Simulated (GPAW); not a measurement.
Planning a run of GPAW 26.7.0 on Cl (Cmce). The input:

```python
import json
import numpy as np
from gpaw.mpi import world
from gpaw.response.g0w0 import G0W0

gw = G0W0('full.gpw',
    filename='gw',
    kpts=[0, 12],
    bands=(12, 16),
    ecut=24,
    nbands=31,
    integrate_gamma='WS',
    ppa=True,
    xc='rALDA',
    fxc_mode='GWG')
gw.calculate()
res = {mode: {k: v for k, v in r.items() if k != 'sigma_eskwn'}
       for mode, r in gw.all_results.items()}

if world.rank == 0:
    with open('result.json', 'w') as f:
        json.dump(res, f, default=lambda x: x.tolist())
```

```sh
mpirun -n 4 gpaw python run.py
```

The stored states that it reads are on a 4×4×2 mesh. The structure is orthorhombic, space group Cmce (No. 64). Conventional cell: a = 6.290 Å, b = 4.500 Å, c = 8.210 Å, α = 90.00°, β = 90.00°, γ = 90.00°. Nearest to Cl lie 1 Cl at 2.02 Å.

**Question.** How long will it take on 4 MPI ranks of Intel Xeon Platinum 8375C at 2.90GHz (Ice Lake), shared host, and how much memory?

It took 25 s; on shared hardware allow 12 s to 49 s. Peak host memory was 1.4 GiB.

The screening grows as filled bands × empty bands × pairs of k points, times the square of the screening basis for the matrix.

[Paths, hosts, dates, memory and timing lines, banners, echoed tables and standing remarks are left out of the program output.]

[Logs are printed without paths, hosts, clocks, repeated set-up lines and the standing remarks that a program may print on its own settings, such as how far it seeks lower states.]

[Runs of the session that timed out or met a known fault of the program may be left out.]

[Hosts, paths, dates, database ids (printed as entryN), source tags and the programs' standing remarks are cut or masked in the printed files.]
